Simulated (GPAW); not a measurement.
## Angle-resolved view of monolayer T-SnSe2, strain +1 %

How far below the vacuum do the levels of monolayer T-SnSe2, strain +1 % lie, and where along the normal do they sit? Spin–orbit coupling is left out of the bands unless a step names it.

Calculated with GPAW 26.7.0; DFT, PBEsol, PAW datasets of GPAW, plane waves, scalar-relativistic.

## Step 1: The starting structure

The cell holds 3 atoms: 2 Se and 1 Sn. Its edges and angles: a = 3.849 Å, b = 3.849 Å, c = 18.056 Å, α = 90.0°, β = 90.0°, γ = 120.0°. It derives from SnSe2. How the cell was made: sheets cut from a layered crystal; 1 sheet; biaxial strain (%): 1. Regions: L1, 1 atom (1 Se); L2, 1 atom (1 Sn); L3, 1 atom (1 Se). Vacuum lies along c.

Coordinates:

```xyz
3
Lattice="3.8491 0.0000 0.0000 -1.9246 3.3334 0.0000 0.0000 0.0000 18.0557" Properties=species:S:1:pos:R:3
Se    0.0000    2.2223   10.5557
Sn    0.0000    0.0000    9.0279
Se    1.9246    1.1111    7.5000
```

## Step 2: Relaxing the atoms

The cut or typed positions aren't at rest, and spectra shift with geometry, so the relaxation comes first.

Input file run.py:

```python
import json
import numpy as np
from ase import Atoms
from ase.parallel import paropen
from gpaw import GPAW, PW, FermiDirac, Mixer, MixerDif, setup_paths
from ase.constraints import FixAtoms
from ase.optimize import BFGS

setup_paths.insert(0, '.')
atoms = Atoms(['Se', 'Sn', 'Se'],
              cell=[[3.84911, 0.0, 0.0], [-1.924555, 3.333427, 0.0], [0.0, 0.0, 18.055728]],
              scaled_positions=[[0.333333, 0.666667, 0.584619], [0.0, 0.0, 0.5], [0.666667, 0.333333, 0.415381]],
              pbc=(True, True, True))
params = dict(mode=PW(420),
              xc='PBEsol',
              kpts={'size': (6, 6, 1), 'gamma': True},
              occupations=FermiDirac(0.02),
              nbands=-8,
              maxiter=200,
              txt='gs.txt',
              mixer=Mixer(0.05, 8, 80))
atoms.calc = calc = GPAW(**params)
opt = BFGS(atoms, trajectory='relax.traj', logfile='relax.log')
done = opt.run(fmax=0.03, steps=45)
atoms.get_potential_energy()
ef = calc.get_fermi_level()
nk, ns = len(calc.get_ibz_k_points()), calc.get_number_of_spins()
out = dict(free=atoms.get_potential_energy(force_consistent=True), ef=ef, nel=calc.get_number_of_electrons(), cell=atoms.cell[:], frac=atoms.get_scaled_positions(wrap=False),
           eig=[[calc.get_eigenvalues(k, s) for k in range(nk)] for s in range(ns)], forces=atoms.get_forces(apply_constraint=False), done=bool(done))
out['v'] = calc.get_electrostatic_potential().mean(axis=(0, 1))
with paropen('out.json', 'w') as f:
    json.dump(out, f, default=lambda a: a.tolist())
```

Command:

```bash
gpaw-setup -f PBEsol Se > setup.log
gpaw-setup -f PBEsol Sn > setup.log
OMP_NUM_THREADS=1 mpirun -n 2 gpaw python run.py > run.log
```

Then come: bands by layer. Settings of the main run: cutoff 420 eV, 12×12×1 k-mesh, Fermi-Dirac occupations, smearing width 0.02 eV, gpaw pw, DOS method Gaussian, spectral half width 0.05 eV, supercell matrix ([1, 0, 0], [0, 1, 0], [0, 0, 1]), weights of the smooth orbitals' Fourier coefficients, renormalised.

Q: Predict the ionisation potential and electron affinity (Kohn–Sham).

The valence top of monolayer T-SnSe2, strain +1 % lies 6.12 eV below the vacuum and the lowest empty level 5.30 eV. The gap on the path is indirect, from a point between Γ and M to M. The strain counts from the parent's lattice, not from this functional's own.

```
ionisation potential          : 6.12 eV
electron affinity (Kohn–Sham) : 5.30 eV
```

Spin–orbit coupling is left out, which matters for the heavy atoms here. The affinity uses the Kohn–Sham gap, which is too small, so the true affinity is lower and the true ionisation potential usually higher.

What the underlying runs cost (GPAW, PBEsol, SnSe2, 3 atoms, cutoff 420 eV), all on 2 MPI ranks of Intel Xeon at 2.80GHz (Skylake/Cascade Lake), shared host:

| run | k-mesh | wall time |
| --- | --- | --- |
| relaxation | 6×6×1 | 46 s |
| SCF and bands | 12×12×1 | 82 s |

[Logs are printed without paths, hosts, clocks, repeated set-up lines and the standing remarks that a program may print on its own settings, such as how far it seeks lower states.]

[Hosts, paths, dates, database ids (printed as entryN), source tags and the programs' standing remarks are cut or masked in the printed files.]

[Maps of the electrostatic potential energy from the unnamed code leave out the sawtooth potential of an applied field or a dipole correction, so their vacuum need not be flat; work functions include it.]
